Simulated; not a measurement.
## Quasiparticle gap of SrSnO3 (Pm-3m)

Aim: the quasiparticle gap of SrSnO3 (Pm-3m), starting from LDA.

Calculated with an electronic-structure code; LDA, then G0W0 on it, plane waves, PAW.

The database entry behind the starting cell is an old determination (1946), so it need not match the best structure at ambient conditions.

## 1. The structure

It takes space group Pm-3m (No. 221, cubic). Conventional cell: a = 4.025 Å, b = 4.025 Å, c = 4.025 Å, α = 90.00°, β = 90.00°, γ = 90.00°. Sr has 12 O at 2.85 Å nearest. Nearest to Sn lie 6 O at 2.01 Å. Nearest to O lie 2 Sn at 2.01 Å and 4 Sr at 2.85 Å. Farther neighbours and most contacts between anions are not listed.

The cell and positions come from the Crystallography Open Database and are kept as given unless a step says otherwise. The default PAW set here is soft_2. Its files were made with PBE.

## 2. The LDA band structure

Levels along a band path and on the mesh show where this functional puts the band edges.

This step: DFT, LDA, plane waves, PAW.

input.yaml reads:

```yaml
crystal:
  lattice:
    - [4.0254, 0.0, 0.0]
    - [0.0, 4.0254, 0.0]
    - [0.0, 0.0, 4.0254]
  atoms:
    - { symbol: Sr, position: [0.5, 0.5, 0.5] }
    - { symbol: Sn, position: [0.0, 0.0, 0.0] }
    - { symbol: O, position: [0.5, 0.0, 0.0] }
    - { symbol: O, position: [0.0, 0.5, 0.0] }
    - { symbol: O, position: [0.0, 0.0, 0.5] }
kpoints:
  mp_grid: { grid: [6, 6, 6] }
  band_path:
    path:
      - [[0.0, 0.0, 0.0], [0.0, 0.5, 0.0], [0.5, 0.5, 0.0], [0.0, 0.0, 0.0], [0.5, 0.5, 0.5], [0.0, 0.5, 0.0]]
      - [[0.5, 0.5, 0.5], [0.5, 0.5, 0.0]]
    npoints: 10
hamiltonian:
  xc: lda
scf:
  occupations: { method: fermi_dirac, width: 0.02 }
  n_extra_bands: 5
output:
  eigenvalues: true
  write_density: true
  write_potential: true
  elf: true
  volumetric_format: npy
```

Launch:

```
dft run input.yaml --threads 3 --pin off --max-ram 92160MiB --backend cuda --events-out ev --progress --plain --runs-dir out --devices 1 --max-vram 13GiB  # rebuilt from the run's record
```

Numbers of over 12 decimals in the logs are rounded to 6 here.

Log:

```text
scf.n_extra_bands = 5 over 21 filled bands (N_el = 42.0): the run solves 26 bands
GPUs: using 1 of 1 available (devices: 1).
Engine: dft, x86_64-unknown-linux-gnu
Pseudopotentials: kind: paw
Pseudopotential: Sr, paw, valence charge 10, recommended cutoff 420 eV (normal), Sr.paw
Pseudopotential: Sn, paw, valence charge 14, recommended cutoff 420 eV (normal), Sn.paw
Pseudopotential: O, paw, valence charge 6, recommended cutoff 420 eV (normal), O.paw
Functional definition: SPW92
  exchange = slater_x
  correlation = pw_c
device memory: the entry about to start is reckoned to put 0.9 GiB on a device that reports 63.9 GiB free (of which the cap on the GPU budget leaves the run 13.0 GiB)
GPU FFT provider: cuFFT
GPU libraries: cuBLAS 13.8.2, cuFFT 12.4.0, cuSOLVER 12.3.4
Crystal: 5 atoms, lattice volume = 65.227 Å³
Basis set: ecut = 420 eV, 1309 PW (Γ)
Bands: 26, of which v1, the nominal top of the filled ones, is band 21 counted from 1 (20 counted from 0)
Symmetry: 48 space group operations
Space group: Pm-3m (ITA 221), of the structure as read, at distance tolerance 4.0e-5 Å
k-points: 20 of 216
Non-local potential: Sr, projectors of the file, l = 0: 3, l = 1: 2, l = 2: 2
Non-local potential: Sn, projectors of the file, l = 0: 2, l = 1: 2, l = 2: 2, l = 3: 2
Non-local potential: O, projectors of the file, l = 0: 2, l = 1: 2, l = 2: 1
PAW form: soft (Blöchl's): semilocal exchange-correlation on the pseudo side does not see the compensation charge
PAW frozen core: Sr, regenerated for the run's functional, and the local potential with it (the file was generated under x = pbe(κ = 0.804, μ = 0.219515), c = pbe(β = 0.066725))
PAW frozen core: Sn, regenerated for the run's functional, and the local potential with it (the file was generated under x = pbe(κ = 0.804, μ = 0.219515), c = pbe(β = 0.066725))
PAW frozen core: O, regenerated for the run's functional, and the local potential with it (the file was generated under x = pbe(κ = 0.804, μ = 0.219515), c = pbe(β = 0.066725))
PAW one-centre angular grid: Sr, 110 points (default); XC on 64 Gauss nodes
PAW one-centre angular grid: Sn, 590 points (default); XC on 64 Gauss nodes
PAW one-centre angular grid: O, 110 points (default); XC on 64 Gauss nodes
Initial density: superposition of atomic densities (neutral atoms: chi_scale 0, normalization atom), corrected by the library's trained network
Initial wavefunctions: pseudopotential atomic-orbital guess
GPU buffer pool allocated for 19683 grid points (all kernels)
GPU transforms: local potential and band sums: pruned to the plane-wave sphere, on 27×27×27
Functional: x = slater, c = lda
SCF iter   1: F=—  HF=-10993.609074 eV  |F-HF|=—  |Δ(HF+E_count)|=         —  Δρ=1.74e-2  dr2=1.70e-1  ethr=1.77e-3  ⟨swp⟩=8.1  Hψ=3004  notcnv=0
preconditioner: auto → Resta (q_TF=auto, 2.535 Å⁻¹)  ε∞=3.7  [insulator: Δε(μ)=1.446 eV  Ē_g=17.652 eV  σ=0.020 eV  W_gap=1.00  n_scr=18 (ndim 8)  ℏωp=29.1 eV  f_vac=0.001  D(μ)=0.00/eV (n_scr^D=0)  ε∞_Penn≈3.7]
SCF iter   2: F=—  HF=-10993.561972 eV  |F-HF|=—  |Δ(HF+E_count)|=   4.71e-2  Δρ=4.81e-3  dr2=4.93e-3  ethr=4.04e-4  ⟨swp⟩=2.1  Hψ=907  notcnv=0  defer=17
SCF iter   3: F=—  HF=-10993.560184 eV  |F-HF|=—  |Δ(HF+E_count)|=   1.79e-3  Δρ=2.08e-3  dr2=1.51e-3  ethr=1.17e-5  ⟨swp⟩=2.0  Hψ=930  notcnv=0  defer=20
SCF iter   4: F=—  HF=-10993.559730 eV  |F-HF|=—  |Δ(HF+E_count)|=   4.54e-4  Δρ=5.96e-4  dr2=1.15e-4  ethr=3.60e-6  ⟨swp⟩=1.6  Hψ=664  notcnv=0  defer=20
SCF iter   5: F=—  HF=-10993.559702 eV  |F-HF|=—  |Δ(HF+E_count)|=   2.77e-5  Δρ=7.51e-5  dr2=2.40e-6  ethr=2.75e-7  ⟨swp⟩=2.9  Hψ=910  notcnv=0  defer=20
SCF iter   6: F=—  HF=-10993.559856 eV  |F-HF|=—  |Δ(HF+E_count)|=   1.54e-4  Δρ=7.09e-6  dr2=4.53e-8  ethr=2.38e-10  ⟨swp⟩=7.1  Hψ=2072  notcnv=0
SCF iter   7: F=-10993.559856 eV  HF=-10993.559856 eV  |F-HF|=2.66e-10  |Δ(HF+E_count)|=   2.22e-9  Δρ=1.22e-6  dr2=8.62e-10  ethr=1.08e-10  ⟨swp⟩=1.0  Hψ=1314  notcnv=0
SCF 1 converged in 7 iterations: F = -10993.559856 eV  dr2 = 8.62e-10
  greatest PAW one-centre occupation: 0.998 electrons in one spin orbital (limit 2), on the Sn atom at site 1 (counted from 0), in its partial waves of l = 2
device memory: the entry about to start is reckoned to put 1.5 GiB on a device that reports 63.1 GiB free (of which the cap on the GPU budget leaves the run 13.0 GiB)
NSCF: frozen V_eff on 62 k-points, pencils in batches of 32, up to order 116
SCF converged after 7 iterations
Free energy (F): -10993.559856 eV
Harris-Foulkes:  -10993.559856 eV  (|F-HF|=2.66e-10)
Internal energy: -10993.559856 eV  (E = F + TS)
E sigma→0 (E₀):  -10993.559856 eV
Fermi energy:    10.366926 eV
--- Per-component energies (eV) ---
  E_band       = -93.395738
  E_kinetic    = 963.412307
  E_local      = -2355.375908  (includes V_loc(G=0)·N_el)
  E_nonlocal   = 331.595848
  E_hartree    = 1018.102044
  E_xc         = -767.334454
  E_vxc        = -540.223553  (∫ρ·V_xc dr)
  E_paw        = -7046.537202  (= ΣΔE_a)
  E_vpaw       = -529.015954  (= ΣTr[D̂ρ^β])
  E_aug_tail   = 0.007428  (compensation charges beyond the density's cutoff)
  E_ewald      = -3138.439715
  E_core_change = 1.009798  (= ΣΔE_core)
  E_smearing   = -0.000000  (= −TS)
  E_closure    = -0.000000  (closes the sum)
  Σ components = -10993.559856   (vs F -10993.559856, Δ=0.00e0)
--- Band table (eV; the first three rows and the last of 20) ---
  k-point 0: bands = [... 17 lower, 8.4027, 8.6751, 8.6751, 8.6751, 11.1612, 14.6622, 14.6622, 15.4190, ... 1 higher]
  k-point 1: bands = [... 17 lower, 8.3180, 8.3180, 8.6053, 8.6053, 12.1319, 15.0555, 15.0994, 15.9825, ... 1 higher]
  k-point 2: bands = [... 17 lower, 8.2050, 8.2050, 8.4311, 8.4311, 13.9894, 15.9115, 15.9787, 17.0044, ... 1 higher]
  k-point 19: bands = [... 17 lower, 8.9329, 9.5377, 9.5377, 9.5377, 15.0931, 15.0931, 15.0931, 18.3783, ... 1 higher]
```

It took 6.3 s on 1 × NVIDIA H100 80GB HBM3 (shared by 6 runs) with 3 threads of AMD EPYC 7R13 (Zen 3), shared host; peak memory 0.94 GiB; 2.8 s of CPU time.

Numbers from this step:

```yaml
filled_bands: 21
gap: 1.624 eV
valence_top_at: R
conduction_bottom_at: Γ
least_direct_gap: 2.486 eV
```

Over mesh and path the gap is 1.624 eV, from k = (0.500, 0.500, 0.500) to k = Γ. The least direct gap found is 2.486 eV, at k = Γ.

Electronic bands along the path, in eV, zero at the top of the highest nominally filled band:

```csv
point,band 18,band 19,band 20,band 21,band 22,band 23,band 24,band 25
Γ,-1.14,-0.86,-0.86,-0.86,1.62,5.12,5.12,5.88
halfway,-1.29,-1.29,-1.01,-1.01,3.49,5.93,6.00,7.11
X,-1.32,-1.32,-1.26,-1.26,5.62,6.82,6.90,7.56
halfway,-1.55,-1.49,-1.05,-0.57,6.28,7.25,7.72,7.96
M,-1.76,-1.76,-0.62,-0.08,7.11,7.73,8.50,8.80
halfway,-1.47,-1.20,-1.13,-0.57,4.53,6.43,6.83,7.46
Γ,-1.14,-0.86,-0.86,-0.86,1.62,5.12,5.12,5.88
halfway,-2.08,-0.66,-0.66,-0.60,5.10,6.87,6.87,7.44
R,-0.60,0.00,0.00,0.00,5.56,5.56,5.56,8.84
halfway,-1.40,-0.85,-0.73,-0.43,6.30,6.96,7.39,7.83
X,-1.32,-1.32,-1.26,-1.26,5.62,6.82,6.90,7.56
jump to R,-0.60,0.00,0.00,0.00,5.56,5.56,5.56,8.84
halfway,-0.70,-0.70,-0.61,-0.04,6.33,6.65,6.65,8.31
M,-1.76,-1.76,-0.62,-0.08,7.11,7.73,8.50,8.80
```

Electrostatic potential energy in the ac plane at fractional y = 0.000, with atoms of Sn and O within 0.2 Å of it. With pseudopotentials it is smooth inside the atoms' cores, unlike the true potential.

Values in eV, 14 rows by 14 columns, each cell a mean:
```
 31  27  -1  -5   4 -13 -31 -35 -26  -6   2  -7  10  29
 15   6  -7  -1   8   3 -14 -18  -8   6   6  -4  -4  10
 -7  -7  -1   7  12  13  12  11  13  13  10   5  -4  -7
  1   3   8  11  13  14  15  15  15  14  13  10   6   2
-12  -3  10  13  14  15  15  15  15  15  14  13   6  -6
-32 -23   3  14  15  14  14  14  14  15  15  13  -8 -26
-39 -32  -6  13  15  14  14  14  14  15  15  11 -18 -35
-37 -29  -2  13  15  14  14  14  14  15  15  12 -14 -31
-18  -9  10  14  15  15  14  14  14  15  14  13   3 -13
  1   5  10  12  14  15  15  15  15  14  13  12   8   4
 -6  -5   2   8  12  14  13  13  14  13  11   7  -1  -5
  3  -3  -6   2  10  10  -2  -6   3  10   8  -1  -7  -1
 31  23  -3  -5   5  -9 -29 -32 -23  -3   3  -7   6  27
 31  31   3  -6   1 -18 -37 -39 -32 -12   1  -7  15  31
```
Columns run along a (4.0 Å; values clipped at the 3rd and 97th percentile), rows up along c (4.0 Å). Atoms in or near the plane, at fractional coordinates: Sn at (0.00, 0.00), O at (0.50, 0.00), O at (0.00, 0.50).

ELF in the ac plane at fractional y = 0.000, with atoms of Sn and O within 0.2 Å of it. It is the smooth field of the valence electrons, not physical close to the nuclei.

Ten even steps from '_' (0.01) to '@' (0.83), each cell a mean:
```
____..::**@@##**%%@@==::..__
__..::::++%%@@@@@@%%--::::..
::::::..::**%%@@%%++....::::
====::....::++**==::....--==
@@@@##==..__......__::++%%@@
##@@@@##::________..==%%@@%%
--##@@%%==..______..**@@@@**
++%%@@%%--________..++%%@@##
@@@@%%++..____..____::**%%@@
****==::__..--==::....::++**
::::....::++%%%%##==....::::
....::..==%%@@@@@@##::::::..
____..::**@@%%##@@@@==::..__
____..::**@@++--##@@==::____
```
Columns run along a (4.0 Å), rows up along c (4.0 Å). Atoms in or near the plane, at fractional coordinates: Sn at (0.00, 0.00), O at (0.50, 0.00), O at (0.00, 0.50).

## 3. G0W0 on the 4×4×4 mesh

G0W0 replaces the xc potential by a self-energy built once from the orbitals of the start. Levels are corrected in the window of bands that the input names, at points of the mesh.

This step: G0W0 on LDA, plane waves, PAW.

input.yaml, the sections that differ from step 2:

```yaml
kpoints:
  mp_grid: { grid: [4, 4, 4] }
scf:
  occupations: { method: fixed }
gw:
  n_empty_bands: 516
  ecut_chi: 230.0
  qp_bands: [v2, c2]
  qp_kpoints: band_edges
  screening: { model: contour_deformation }
# crystal, hamiltonian: as in step 2
# output: removed
```

Log:

```text
GPUs: using 1 of 1 available (devices: 1).
[...]
GPU FFT provider: cuFFT
GPU libraries: cuBLAS 13.8.2, cuFFT 12.4.0, cuSOLVER 12.3.4
Crystal: 5 atoms, lattice volume = 65.227 Å³
Basis set: ecut = 420 eV, 1309 PW (Γ)
Bands: 26, of which v1, the nominal top of the filled ones, is band 21 counted from 1 (20 counted from 0)
Symmetry: 48 space group operations
[...]
k-points: 10 of 64
[...]
GPU buffer pool allocated for 19683 grid points (all kernels)
[...]
SCF iter   1: F=—  HF=-10993.607200 eV  |F-HF|=—  |Δ(HF+E_count)|=         —  Δρ=1.74e-2  dr2=1.70e-1  ethr=1.77e-3  ⟨swp⟩=5.2  Hψ=1230  notcnv=0  defer=21
[...]
SCF iter   6: F=-10993.558023 eV  HF=-10993.558023 eV  |F-HF|=3.90e-8  |Δ(HF+E_count)|=   1.10e-7  Δρ=9.77e-6  dr2=7.56e-8  ethr=2.38e-10  ⟨swp⟩=9.5  Hψ=1297  notcnv=0
SCF 1 converged in 6 iterations: F = -10993.558023 eV  dr2 = 7.56e-8
[...]
NSCF: frozen V_eff on 10 k-points, pencils in batches of 32, up to order 104
the band table was solved once the SCF had ended and its energy, with any forces and stress, was formed, with the checks that follow a solve (1255 applications of the Hamiltonian). They found nothing against the state; the energy, forces and stress were not computed again (output.eigenvalues in the input reference)
[...]
NSCF: frozen V_eff on 10 k-points
G₀W₀ screening: q 1/10
[... further progress lines ...]
SCF converged after 6 iterations
Free energy (F): -10993.558023 eV
[...]
Internal energy: -10993.558023 eV  (E = F + TS)
E sigma→0 (E₀):  -10993.558023 eV
Fermi energy:    9.538639 eV
[...]
--- Band table (eV; the first three rows and the last of 10) ---
  k-point 0: bands = [... 17 lower, 8.4035, 8.6760, 8.6760, 8.6760, 11.1609, 14.6624, 14.6624, 15.4191, ... 1 higher]
  k-point 1: bands = [... 17 lower, 8.2509, 8.2509, 8.5267, 8.5267, 13.0315, 15.4714, 15.5361, 16.6429, ... 1 higher]
  k-point 2: bands = [... 17 lower, 8.2232, 8.2232, 8.2817, 8.2817, 15.1553, 16.3590, 16.4361, 17.1009, ... 1 higher]
  k-point 9: bands = [... 17 lower, 8.9337, 9.5386, 9.5386, 9.5386, 15.0931, 15.0931, 15.0931, 18.3784, ... 1 higher]
--- G₀W₀: contour deformation, 7 samples at zero and on the imaginary axis and 2 off it, 64 q-points, 516 empty bands' worth ---
  eigenvalues of the whole cell's RPA ε∞ on this k-mesh (on a slab, of 1 + 4πα/V) = 4.2380, 4.2380, 4.2380; static W/v taken at q = 0 is 0.235959
  bands read: the sum over 537 bands ends inside a degenerate multiplet in 4 slots, whose members it reads at an even weight; the widest, k=0: bands 537 to 539 (counted from 1) at 1/3 each
  gw.qp_kpoints: band_edges: 6 of 10 stored k-points solved, in 1 pass; an edge of the gap read off the rows below is read off those points alone
    valence top: of the k-points left out ik 4 came nearest to being solved in a further pass, in band 21 (counted from 1, as in the quasiparticle table): it holds the edge there only if its correction is more favourable than any solved in that band by at least 0.557 eV; those differ by 0.068 eV
    conduction bottom: of the k-points left out ik 1 came nearest to being solved in a further pass, in band 22 (counted from 1, as in the quasiparticle table): it holds the edge there only if its correction is more favourable than any solved in that band by at least 1.871 eV; those differ by 0.424 eV
    ik  band        ε_KS         Σx   Σc(E_QP)       V_xc       Z   E_QP_lin       E_QP  E_QP is
     0    20      8.6760   -25.8473     4.3075   -20.6029  0.7539     7.7248     7.7391  root
     0    21      8.6760   -25.8473     4.3075   -20.6029  0.7539     7.7248     7.7391  root
     0    22     11.1609   -14.6987    -4.0881   -19.7025  0.8234    12.0836    12.0765  root
     0    23     14.6624    -6.2013    -4.5016   -11.7928  0.8389    15.7666    15.7523  root
     5    20      8.9174   -27.7584     3.5632   -23.3890  0.7677     8.1025     8.1113  root
     5    21      9.4628   -26.1751     4.4263   -20.7931  0.7549     8.4928     8.5071  root
     5    22     16.6481   -10.6217    -5.0565   -17.0173  0.8007    18.0166    17.9873  root
     5    23     17.2688    -8.4947    -5.0111   -14.8786  0.8120    18.6725    18.6416  root
     6    20      8.8807   -25.9331     4.2720   -20.7220  0.7556     7.9275     7.9416  root
     6    21      8.9368   -25.7830     4.5538   -20.2246  0.7522     7.9152     7.9321  root
     6    22     14.6401   -13.9873    -4.6199   -19.7470  0.8051    15.7963    15.7798  root
     6    23     16.4060    -7.5824    -4.8116   -13.6394  0.8254    17.6734    17.6513  root
     7    20      8.8073   -25.6733     4.3300   -20.3879  0.7547     7.8369     7.8519  root
     7    21      9.1066   -25.8450     4.4875   -20.3686  0.7536     8.1017     8.1177  root
     7    22     15.8362   -12.6702    -4.8530   -18.7251  0.8012    17.0597    17.0381  root
     7    23     16.4928    -9.0410    -4.7377   -15.0073  0.8191    17.7424    17.7213  root
     8    20      8.9255   -27.7792     3.5661   -23.4081  0.7676     8.1117     8.1205  root
     8    21      9.5003   -26.2663     4.4305   -20.8837  0.7549     8.5340     8.5482  root
     8    22     15.8653    -9.6192    -4.7309   -15.5696  0.8173    17.1050    17.0848  root
     8    23     16.1907    -9.5035    -4.6684   -15.3567  0.8199    17.3944    17.3755  root
     9    20      9.5386   -26.3621     4.4354   -20.9779  0.7549     8.5760     8.5900  root
     9    21      9.5386   -26.3621     4.4354   -20.9779  0.7549     8.5760     8.5900  root
     9    22     15.0931    -8.5201    -4.5878   -14.2287  0.8308    16.2289    16.2139  root
     9    23     15.0931    -8.5201    -4.5878   -14.2287  0.8308    16.2289    16.2139  root
```

Run time: 16 s. Hardware: 1 × NVIDIA H100 80GB HBM3 (shared by 6 runs) with 3 threads; peak memory 1.7 GiB; 21 s of CPU time.

This step gave:

```yaml
bands_summed: 537
rpa_eps_infinity_on_this_mesh_eigenvalues: 4.238, 4.238, 4.238
plane_waves_in_the_screening_matrix: 485
q_points_in_the_mesh: 64
g0w0_gap_over_the_corrected_points: 3.487 eV
k_of_the_valence_top: -0.5, -0.5, -0.5
k_of_the_conduction_bottom: 0, 0, 0
starting_gap_on_the_mesh: 1.622 eV
z_at_the_valence_top: 0.7549
z_at_the_conduction_bottom: 0.8234
least_direct_g0w0_gap_over_the_corrected_points: 4.337 eV
```

Over 6 of 10 irreducible mesh points the G0W0 gap is 3.487 eV, from k = (-0.500, -0.500, -0.500) to k = Γ. The LDA gap of this run on the mesh is 1.622 eV. The two states that bound the G0W0 gap lie that far apart at the start, so the correction of the gap is 3.487 − 1.622 = +1.865 eV. The start of this run differs from the step before in mesh (6×6×6 and 4×4×4).

Labels follow the order of the start: v1 is the top filled band, c1 the lowest empty one; levels that stay degenerate share a row, the window can cut a multiplet, doubted levels are not marked in this list, bands outside the window were not corrected, and the list may be a part of the corrected levels. Levels before and after the correction, in eV, zero at the valence-band top of each column:

```csv
,conduction bottom,valence top
Kohn-Sham,1.62,0.00
G0W0,3.49,0.00
```

```csv
,level,occupation,energy (eV)
Kohn-Sham,Γ v2-v1,2,-0.863
Kohn-Sham,Γ c1,0,1.622
Kohn-Sham,Γ c2,0,5.124
Kohn-Sham,(-0.5 -0.5 -0.5) v2-v1,2,0.000
Kohn-Sham,(-0.5 -0.5 -0.5) c1-c2,0,5.554
G0W0,Γ v2-v1,2,-0.851
G0W0,Γ c1,0,3.487
G0W0,Γ c2,0,7.162
G0W0,(-0.5 -0.5 -0.5) v2-v1,2,0.000
G0W0,(-0.5 -0.5 -0.5) c1-c2,0,7.624
```

The parts of the quasiparticle energy for the two states that bound the G0W0 gap, in eV on the run's own scale (QP = start + Σx + Σc − Vxc, with Σc at the quasiparticle energy):

```csv
edge,k,band,start,Σx,Σc,Vxc,Z,QP
valence top,"(-0.500, -0.500, -0.500)",20,9.539,−26.362,4.435,−20.978,0.755,8.590
conduction bottom,Γ,22,11.161,−14.699,−4.088,−19.703,0.823,12.076
```

(Part 1 of 2 ends here.)

[Paths, hosts, dates, memory and timing lines, banners, echoed tables and standing remarks are left out of the program output.]

[Logs are printed without paths, hosts, clocks, repeated set-up lines and the standing remarks that a program may print on its own settings, such as how far it seeks lower states.]

[Runs of the session that timed out or met a known fault of the program may be left out.]

[Cells called generated may have been cut or substituted from an entry of the Crystallography Open Database or the Materials Project.]

[Hosts, paths, dates, database ids (printed as entryN), source tags and the programs' standing remarks are cut or masked in the printed files.]

[Where an RPA ε∞ is given, it is that of the G0W0 mesh and is not shown converged in it. Names of k-points follow the symmetry that the program found, which can be lower than the space group named. Band edges on a path are those of the sampled points; other points can move an edge, and change direct to indirect where valleys lie close.]

[Hybrid gaps are those of their k-mesh and are not shown converged in it.]
